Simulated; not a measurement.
# CsAgCl2 (Cmcm): Te_Cl, q = 0, part 2 of 3

One charge state (0) of a substitutional impurity in CsAgCl2 (Cmcm), run in a cell of 32 host atoms with 1 Cl taken out and 1 Te put in.

Plane-wave PAW DFT, PBEsol; relaxation and single points of a defect supercell.

So far: Starting point; Geometry, PBEsol.

### Step 3. Single point on the relaxed structure

Level of this step: plane-wave PAW DFT, PBEsol; single point of a neutral defect supercell on the structure relaxed with PBEsol.

This run also reports how far each state near the gap is spread, and the spin density at the nuclei.

Contents of q0_M1.point/input.yaml:

```yaml
crystal:
  checkpoint: "../q0_M1.relax_smeared.run"
  host: checkpoint
basis:
  ecutwfc: 420
  xc_grid: 2
hamiltonian:
  xc: pbesol
kpoints:
  mp_grid: { grid: [1, 1, 1] }
magnetization:
  spin_polarized: true
  initial_magnetization: 1
  spin_locking: { lock_magnetization: hard }
scf:
  occupations: { method: fermi_dirac, width: 0.01 }
  max_iter: 80
output:
  forces: true
  eigenvalues: true
  charged_corrections:
    epsilon: [3.49, 3.45, 3.58]
    static_epsilon: [8.67, 7.3, 13.45]
    defect_position: [0.387446, 0.625, 0.549785]
  eigenstates: { localisation: true }
  populations: true
  efg: {}
  band_densities: [{ bands: [v1, v1] }, { bands: [c1, c1] }]
  write_density: true
  write_potential: true
  volumetric_format: npy
checkpoint:
  read: "../q0_M1.relax_smeared.run"
  write: "../q0_M1.point.run"
  compress: false
  write_wavefunctions: false
  write_every: 100000
```

The run is started by

```sh
dft run input.yaml --threads 2 --pin off --max-ram 3768MiB --backend cpu --events-out ev --progress --plain --runs-dir out
```

Numbers of over 12 decimals in the logs are rounded to 6 here.

What it wrote:

```text
[...]
crystal.checkpoint: the structure is that of <dir>, a `relax` run, at its step 8: its result, under pbesol at a charge of 0 e; 32 atoms read, 0 with a starting moment; crystal.structure_sha256 for this input is
Ag, Te, Cs: output.efg is read without spin–orbit coupling, which moves field gradients at and beside such atoms by some per cent and up to a factor of two; PAW files take it under magnetization.noncollinear and magnetization.spin_orbit
[...]
Crystal: 32 atoms, lattice volume = 914.444 Å³
Basis set: ecut = 420 eV, 17897 PW (Γ), exchange–correlation on 120×150×144 points (8 copies of the dense FFT grid, shifted against one another)
Bands: 208, of which v1, the nominal top of the filled ones, is band 173 counted from 1 (172 counted from 0)
Symmetry: 1 space group operations
[...]
k-points: 1
[...]
Stability of the state it starts from, as read at its close in the collinear treatment: not read negative (Ritz values of 1 − χ₀K, real part plus size of imaginary part, from 1.1 to 1.8, by its mixing steps under no symmetry); [...]
Starting moments: Σ|m| = 1 μB on 32 of 32 sites; this step starts from the density that it was given
[...]
SCF iter   1: F=—  HF=-127714.051701 eV  |F-HF|=—  |Δ(HF+E_count)|=         —  Δρ=7.88e-7 (↑6.88e-7 ↓7.88e-7)  dr2=2.15e-8  dr2_m=1.71e-10  M=1.000 μB ∫|m|=1.066 μB  β_m=0.30  ethr=1.97e-11  ⟨swp⟩=4.0  Hψ=1048  notcnv=0
[...]
SCF iter   2: F=-127714.051701 eV  HF=-127714.051701 eV  |F-HF|=8.24e-9  |Δ(HF+E_count)|=   3.00e-9  Δρ=4.58e-7 (↑4.34e-7 ↓4.58e-7)  dr2=9.11e-9  dr2_m=8.82e-11  M=1.000 μB ∫|m|=1.066 μB  ethr=6.23e-12  ⟨swp⟩=7.0  Hψ=2017  notcnv=0
SCF 1 converged in 2 iterations: F = -127714.051701 eV  dr2 = 9.11e-9
[...]
SCF converged after 2 iterations
[...]
Magnetization: 1.0000 μB (173.0000 up, 172.0000 down)
Absolute magnetization: 1.0657 μB (∫|ρ↑−ρ↓|, with the PAW one-centre terms)
[...]
Per-site moments (μB) at R_I (Å): [(0.000146635, 1.395433), (-8.103919675208128e-5, 1.386279), (0.112178, 1.031362), [... 29 left out ...]
Free energy (F): -127714.051701 eV
[...]
Internal energy: -127714.048649 eV  (E = F + TS)
E sigma→0 (E₀):  -127714.050175 eV
Entropy (-TS):   -0.003052 eV (-0.095 meV/atom)
Fermi energy:    6.302193 (↑ 7.150352, ↓ 6.302179) eV
[...]
--- Forces (eV/Å), atoms counted from 1 ---
  atom   1  Cs     0.00047672    -0.00006291    -0.00214750
  atom   2  Cs     0.00058713    -0.00136920     0.00064978
  atom   3  Ag     0.00365827     0.00266406     0.00292590
  [... 1 atom left out ...]
  atom   5  Cl    -0.00459699    -0.00173086     0.00570804
  [... 4 atoms left out ...]
  atom  10  Cs     0.00290670    -0.00079486    -0.00044278
  atom  11  Ag     0.00167720     0.00148713    -0.00160992
  atom  12  Ag    -0.00201937     0.00268780     0.00043872
  atom  13  Cl    -0.00250381    -0.00161588    -0.00565226
  atom  14  Te    -0.00103350     0.00480556     0.00109908
  [... 11 atoms left out ...]
  atom  26  Cs     0.00086387     0.00221536    -0.00133074
  [... 1 atom left out ...]
  atom  28  Ag    -0.00116434    -0.00200030     0.00022596
  atom  29  Cl     0.00342915    -0.00166932    -0.00092903
  [... 3 atoms left out ...]
  max |Σ_I F_I| component: 2.27e-5 eV/Å
--- PAW observables at the nuclei: V_zz in 10²¹ V/m², potentials from the cell's mean, atoms counted from 1 ---
  [... 4 lines on atoms farther from the defect left out ...]
  atom   3  Ag V_zz =    +6.686411   η = 0.5911   by run symmetry: allowed
            electrostatic potential = -7473.225442 V   contact ρ = 946955.916254 e/Å³   contact ρ_s (e/Å³): all electrons +1.182809, valence +1.461422
  [... 2 lines on atoms farther from the defect left out ...]
  atom   5  Cl V_zz =    -3.317418   η = 0.8803   by run symmetry: allowed
[...]
atom  10  Cs V_zz =    +2.676738   η = 0.7953   by run symmetry: allowed
[...]
atom  11  Ag V_zz =    +6.450919   η = 0.6138   by run symmetry: allowed
[...]
atom  12  Ag V_zz =   +10.547938   η = 0.4325   by run symmetry: allowed
[...]
atom  13  Cl V_zz =    -3.185605   η = 0.9667   by run symmetry: allowed
[...]
atom  14  Te V_zz =   +50.118386   η = 0.1936   by run symmetry: allowed
[...]
atom  26  Cs V_zz =    -3.362258   η = 0.1212   by run symmetry: allowed
[...]
atom  28  Ag V_zz =   -11.093687   η = 0.5880   by run symmetry: allowed
[...]
atom  29  Cl V_zz =    +3.864976   η = 0.6469   by run symmetry: allowed
[...]
--- Band table (eV) ---
[...]
--- Löwdin populations: 32 sites ---
  site symbol       q [e]    m [muB]
     0     Cs      8.2219     0.0008
     1     Cs      8.2206    -0.0002
     2     Ag     18.3876     0.1083
  [... 1 atom left out ...]
     4     Cl      7.5142     0.0367
  [... 4 atoms left out ...]
     9     Cs      8.2165    -0.0001
    10     Ag     18.3867     0.1115
    11     Ag     18.4844     0.0113
    12     Cl      7.5157     0.0337
    13     Te     16.5204     0.3803
  [... 11 atoms left out ...]
    25     Cs      8.2216     0.0001
  [... 1 atom left out ...]
    27     Ag     18.5207     0.0108
    28     Cl      7.5152     0.0435
  [... 3 atoms left out ...]
  spilling = 0.004565 (of n_electrons = 345.000000)
--- Band densities, each state counted as filled ---
  window                                       electrons  max residual (eV)  cut levels
  bands: [v1, v1]                    1.000000 + 1.000000             1.1e-7           0
  bands: [c1, c1]                    1.000000 + 1.000000             2.0e-5           0
```

Wall time 20 s (2 threads of Arm Neoverse V2, shared host); peak memory 1.4 GiB.

States next to the filling edge at the first k-point, on the run's own zero (eigenstates.tsv). The participation number counts the atoms that a state is spread over, of 32; bands count from 0.

| spin | band | energy (eV) | occupation | participation | largest share on | share |
| --- | --- | --- | --- | --- | --- | --- |
| down | 166 | 5.112 | 1.00 | 10.9 | Ag20 | 0.18 |
| down | 167 | 5.226 | 1.00 | 10.5 | Ag20 | 0.23 |
| down | 168 | 5.359 | 1.00 | 7.8 | Ag19 | 0.22 |
| down | 169 | 5.549 | 1.00 | 10.7 | Ag4 | 0.19 |
| down | 170 | 5.977 | 1.00 | 5.5 | Te14 | 0.37 |
| down | 171 | 6.269 | 0.96 | 6.7 | Te14 | 0.31 |
| down | 172 | 6.335 | 0.04 | 7.9 | Te14 | 0.26 |
| down | 173 | 8.109 | 0.00 | 25.1 | Ag27 | 0.07 |
| down | 174 | 9.074 | 0.00 | 22.6 | Ag28 | 0.08 |
| down | 175 | 9.808 | 0.00 | 20.0 | Ag20 | 0.11 |
| down | 176 | 9.990 | 0.00 | 17.5 | Ag27 | 0.13 |
| up | 167 | 5.210 | 1.00 | 10.4 | Ag20 | 0.23 |
| up | 168 | 5.303 | 1.00 | 8.4 | Ag19 | 0.21 |
| up | 169 | 5.532 | 1.00 | 10.7 | Ag4 | 0.19 |
| up | 170 | 5.916 | 1.00 | 5.7 | Te14 | 0.36 |
| up | 171 | 6.128 | 1.00 | 8.8 | Te14 | 0.24 |
| up | 172 | 6.210 | 1.00 | 7.0 | Te14 | 0.29 |
| up | 173 | 8.091 | 0.00 | 24.9 | Ag27 | 0.07 |
| up | 174 | 9.042 | 0.00 | 21.9 | Ag28 | 0.09 |
| up | 175 | 9.796 | 0.00 | 20.0 | Ag20 | 0.11 |
| up | 176 | 9.967 | 0.00 | 17.2 | Ag27 | 0.13 |
| up | 177 | 10.074 | 0.00 | 23.7 | Ag27 | 0.07 |

Under PBEsol at the zone centre alone, the highest filled state is spin down, spread over 7 of 32 atoms, and the lowest empty one, 0.07 eV above it, is spin down, spread over 8 of 32 atoms.

Valence electrons by atom (Löwdin), nearest atoms first, with the excess over far atoms of the same element, which can also hold differences between inequivalent host sites (the log counts sites from 0):

| atom | distance from the centre (Å) | electrons | excess |
| --- | --- | --- | --- |
| Te14 | 0.05 | 16.520 | - |
| Ag28 | 2.58 | 18.521 | 0.090 |
| Ag12 | 2.66 | 18.484 | 0.054 |
| Ag11 | 2.82 | 18.387 | -0.044 |
| Ag3 | 2.83 | 18.388 | -0.043 |
| Cs26 | 3.54 | 8.222 | 0.003 |
| Cs10 | 3.61 | 8.217 | -0.002 |
| Cl13 | 3.76 | 7.516 | -0.086 |

The largest moments in the atoms' spheres: Te14 0.15, Ag11 0.11, Ag3 0.11, Cl29 0.04, Cl21 0.04, Cl5 0.03 μB.

Contact couplings A = (2/3) μ0 ge μB gN μN ρs / (2S h), for each element's most abundant magnetic isotope:

| atom | isotope | distance from the centre (Å) | contact spin density (e/Å³) | A (MHz) |
| --- | --- | --- | --- | --- |
| Ag11 | 107Ag | 2.82 | 1.33 | -35.7 |
| Ag3 | 107Ag | 2.83 | 1.18 | -31.9 |
| Te14 | 125Te | 0.05 | -0.147 | 30.9 |
| Cl5 | 35Cl | 3.76 | 0.267 | 17.3 |
| Cl13 | 35Cl | 3.76 | 0.262 | 17.0 |
| Cs25 | 133Cs | 6.23 | 0.168 | 14.7 |
| Cs17 | 133Cs | 6.24 | 0.156 | 13.7 |
| Cl29 | 35Cl | 3.77 | 0.209 | 13.6 |
| Ag28 | 107Ag | 2.58 | -0.468 | 12.6 |
| Cl21 | 35Cl | 3.79 | 0.186 | 12.1 |

Spin density in the ac plane at fractional y = 0.625, through the centre, with atoms of Cs and Ag and Te and Cl within 0.45 Å of it.

Ten even steps from '0' (-0.19 × 1e-2 e/Å³) to '9' (1.32 × 1e-2 e/Å³), each cell a mean:
```
111111111111111111111111
111111111111111111111111
111111111111111111111111
111111111111111111111111
111111111111111111111111
111111111000111111111111
111111100000011111111111
111111100000111111111111
111111100001111111111111
111111111322211111111111
111001124742110011111111
110000123421000001111111
111110011100000011111111
125830000000153111111111
289610000000299311111111
342110000001138311111111
111111110001112111111111
111111111111111111111111
111111111111111111111111
001111111111100111111111
111111111111111111111111
111111111111111111111111
111111111111111111111111
111111111111111111111111
```
Columns run along a (8.7 Å), rows up along c (9.7 Å). Atoms in or near the plane, at fractional coordinates: Cs at (0.19, 0.83), Ag at (0.09, 0.39), Te at (0.38, 0.55), Cl at (0.03, 0.13), Cs at (0.72, 0.83), Ag at (0.58, 0.38), Cl at (0.88, 0.55), Cl at (0.57, 0.13).

Valence density in the ac plane at fractional y = 0.625, through the centre, with atoms of Cs and Ag and Te and Cl within 0.45 Å of it. It is the smooth field of the valence electrons, not physical close to the nuclei.

Ten steps, logarithmic in the rise over the least value, from '0' (0 e/Å³) to '9' (18 e/Å³), each cell a mean:
```
000112110000000011211000
001233321000000233332100
013433431000001343442100
023312431000012430343100
124323421000013432332000
023444310000012344321000
012232110111011232210000
000110011222110111001111
100000123443210000013333
210001236875210000134444
210011258985211000244244
222222358874221111244443
256642235542245421234432
589862222222578741112212
699862111113799851000012
588631000013799731000002
344310000012566410000001
222110000001232210000001
343210000001233321000012
444310000012444431000024
334310000013433431000134
444210000013544421000134
432100000013444310000123
211000000001222100000011
```
Columns run along a (8.7 Å), rows up along c (9.7 Å). Atoms in or near the plane, at fractional coordinates: Cs at (0.19, 0.83), Ag at (0.09, 0.39), Te at (0.38, 0.55), Cl at (0.03, 0.13), Cs at (0.72, 0.83), Ag at (0.58, 0.38), Cl at (0.88, 0.55), Cl at (0.57, 0.13).

Electrostatic potential energy in the ac plane at fractional y = 0.625, through the centre, with atoms of Cs and Ag and Te and Cl within 0.45 Å of it. With pseudopotentials it is smooth inside the atoms' cores, unlike the true potential.

Ten even steps from '0' (-38 eV) to '9' (11 eV), each cell a mean:
```
999888889999999988889999
998654578999999864457999
986444358999998544446899
974444358999986444446899
874444468999986444447999
975444689999987444468999
987667899999998766789999
999889998888999989999999
999999986666899999998668
999999867996799999972015
899999769996799999940004
988888669985899999840016
854468756667865689974468
521147887788521358999998
310148999997300158999997
422369999996311369999998
756799999998544689999998
888999999999878899999999
756899999999876799999999
102799999999510389999995
001699999997100179999971
004899999996000489999972
468999999998535899999986
999999999999989999999999
```
Columns run along a (8.7 Å; values clipped at the 3rd and 97th percentile), rows up along c (9.7 Å). Atoms in or near the plane, at fractional coordinates: Cs at (0.19, 0.83), Ag at (0.09, 0.39), Te at (0.38, 0.55), Cl at (0.03, 0.13), Cs at (0.72, 0.83), Ag at (0.58, 0.38), Cl at (0.88, 0.55), Cl at (0.57, 0.13).

### Step 4. A twin run

A result that moves with a numerical setting isn't converged in it, so settings are changed against the first run's last step.

Contents of q0_M1.try0/input.yaml:

```yaml
crystal:
  lattice:
    - [8.73409031, 0.0, 0.0]
    - [0.0, 0.0, -11.08843069]
    - [-2.18352258, 9.44211169, 0.0]
  atoms:
    - { symbol: Cs, position: [0.30037507, 0.37922786, 0.17262237] }
    - { symbol: Cs, position: [0.2023769, 0.12374233, 0.83259993] }
    - { symbol: Ag, position: [0.40630657, 0.37348623, 0.5958268] }
[... 1 atom line left out ...]
    - { symbol: Cl, position: [0.11387561, 0.35985148, 0.44944819] }
[... 4 atom lines left out ...]
    - { symbol: Cs, position: [0.18776236, 0.62388457, 0.83327876] }
    - { symbol: Ag, position: [0.40626856, 0.87508315, 0.59575624] }
    - { symbol: Ag, position: [0.09075858, 0.62420995, 0.39411952] }
    - { symbol: Cl, position: [0.11209668, 0.8884813, 0.44909779] }
    - { symbol: Te, position: [0.38480145, 0.6244555, 0.54902634] }
    - { symbol: Cl, position: [0.45282245, 0.87477471, 0.85999649] }
[... 5 atom lines left out ...]
    - { symbol: Cl, position: [0.6167763, 0.36159716, 0.44723645] }
[... 4 atom lines left out ...]
    - { symbol: Cs, position: [0.71756383, 0.62321538, 0.83331628] }
[... 1 atom line left out ...]
    - { symbol: Ag, position: [0.57834015, 0.62369872, 0.37792418] }
    - { symbol: Cl, position: [0.61728484, 0.88606825, 0.44783468] }
[... 2 atom lines left out ...]
    - { symbol: Cl, position: [0.56739065, 0.6237181, 0.12530681] }
  host:
    repeats: [2, 2, 1]
    atoms:
      - { symbol: Cs, position: [0.58640628, 0.75, 0.17281256] }
      - { symbol: Cs, position: [0.41359372, 0.25, 0.82718744] }
      # ... 6 more atoms of the perfect host
basis:
  ecutwfc: 420
  xc_grid: 2
hamiltonian:
  xc: pbesol
kpoints:
  mp_grid: { grid: [1, 1, 1] }
magnetization:
  spin_polarized: true
  initial_magnetization: 1
  spin_locking: { lock_magnetization: hard }
scf:
  occupations: { method: methfessel_paxton, width: 0.01 }
  lower_state_search: standard
  max_iter: 80
output:
  forces: true
  eigenvalues: true
  charged_corrections:
    epsilon: [3.49, 3.45, 3.58]
    static_epsilon: [8.67, 7.3, 13.45]
    defect_position: [0.387446, 0.625, 0.549785]
```

What it wrote:

```text
[...]
Crystal: 32 atoms, lattice volume = 914.444 Å³
Basis set: ecut = 420 eV, 17897 PW (Γ), exchange–correlation on 120×150×144 points (8 copies of the dense FFT grid, shifted against one another)
Bands: 208, of which v1, the nominal top of the filled ones, is band 173 counted from 1 (172 counted from 0)
Symmetry: 1 space group operations
[...]
k-points: 1
[...]
Starting moments: Σ|m| = 1 μB on 32 of 32 sites
[...]
SCF iter   1: F=—  HF=-127731.713095 eV  |F-HF|=—  |Δ(HF+E_count)|=         —  Δρ=2.11e-2 (↑1.95e-2 ↓2.11e-2)  dr2=5.89e1  dr2_m=6.20e-2  M=1.000 μB ∫|m|=1.042 μB  β_m=0.30  ethr=3.10e-3  ⟨swp⟩=7.0  Hψ=1734  notcnv=0  defer=44
[...]
SCF iter  13: F=-127714.050768 eV  HF=-127714.050768 eV  |F-HF|=4.09e-9  |Δ(HF+E_count)|=   9.30e-8  S|Δr|=    0.00e0  Δρ=6.13e-7 (↑5.59e-7 ↓6.13e-7)  dr2=1.63e-8  dr2_m=1.27e-10  M=1.000 μB ∫|m|=1.082 μB  ethr=2.90e-11  ⟨swp⟩=17.0  Hψ=2609  notcnv=0
SCF 1 converged in 13 iterations: F = -127714.050768 eV  dr2 = 1.63e-8
[...]
this state was not tested for a lower state beside it, because cold or Methfessel-Paxton smearing, or corrected tetrahedra, fill the levels in a way that the test cannot read (fill_not_monotonic; see scf.lower_state_search)
SCF converged after 13 iterations
Magnetization: 1.0000 μB (173.0000 up, 172.0000 down)
Absolute magnetization: 1.0822 μB (∫|ρ↑−ρ↓|, with the PAW one-centre terms)
[...]
Per-site moments (μB) at R_I (Å): [(0.000156134, 1.395433), (-9.329985094300757e-5, 1.386279), (0.115163, 1.031362), [... 29 left out ...]
Free energy (F): -127714.050768 eV
[...]
Internal energy: -127714.050794 eV  (E = F + TS)
E sigma→0 (E₀):  -127714.050775 eV
Entropy (-TS):   0.000026 eV (0.001 meV/atom)
Fermi energy:    6.303418 (↑ 7.156550, ↓ 6.303418) eV
Step filling:    the computed levels leave a gap of 1.8657 eV = 186.6 smearing widths at the electron count (spin ↑); [...]
[...]
--- Forces (eV/Å), atoms counted from 1 ---
  atom   1  Cs    -0.00110731    -0.00002260    -0.00412479
  atom   2  Cs    -0.00099597    -0.00081416     0.00055658
  atom   3  Ag     0.00199053    -0.00306220     0.00791885
  [... 1 atom left out ...]
  atom   5  Cl     0.00469100     0.00810905     0.00664898
  [... 4 atoms left out ...]
  atom  10  Cs     0.00036203    -0.00180815    -0.00047723
  atom  11  Ag     0.00194795    -0.00392491    -0.00708701
  atom  12  Ag     0.00218233     0.00192371     0.00039194
  atom  13  Cl     0.00397636     0.00653663    -0.00930443
  atom  14  Te    -0.00158472     0.00905847     0.00147065
  [... 11 atoms left out ...]
  atom  26  Cs     0.00403511     0.00306729    -0.00111275
  [... 1 atom left out ...]
  atom  28  Ag    -0.00201468    -0.00674718     0.00018296
  atom  29  Cl    -0.00647806     0.00729656    -0.00030688
  [... 3 atoms left out ...]
  max |Σ_I F_I| component: 4.83e-5 eV/Å
--- Band table (eV) ---
[...]
```

Wall time 26 s (2 threads); peak memory 1.4 GiB.

The column dr2 measures how far the density is from self-consistency, as an energy; F and HF (Harris–Foulkes) agree once it is small.

The change under test: scf.lower_state_search = "standard" and scf.occupations.method = "methfessel_paxton" (was "fermi_dirac"). Keys that steer the run, such as step limits, occupations and the start, can differ too, as the input shows.

The energy moves by 0.001 eV against the sound run on this structure.

[end of part 2 of 3]

[Logs are printed without paths, hosts, clocks, repeated set-up lines and the standing remarks that a program may print on its own settings, such as how far it seeks lower states.]

[Hosts, paths, dates, database ids (printed as entryN), source tags and the programs' standing remarks are cut or masked in the printed files.]

[A defect's name tells the site on which it was built; relaxed atoms can leave that site.]

[For some hosts the program warned that the k-mesh of the response run may be too coarse for force constants and the static dielectric constant; such warnings are not shown here.]
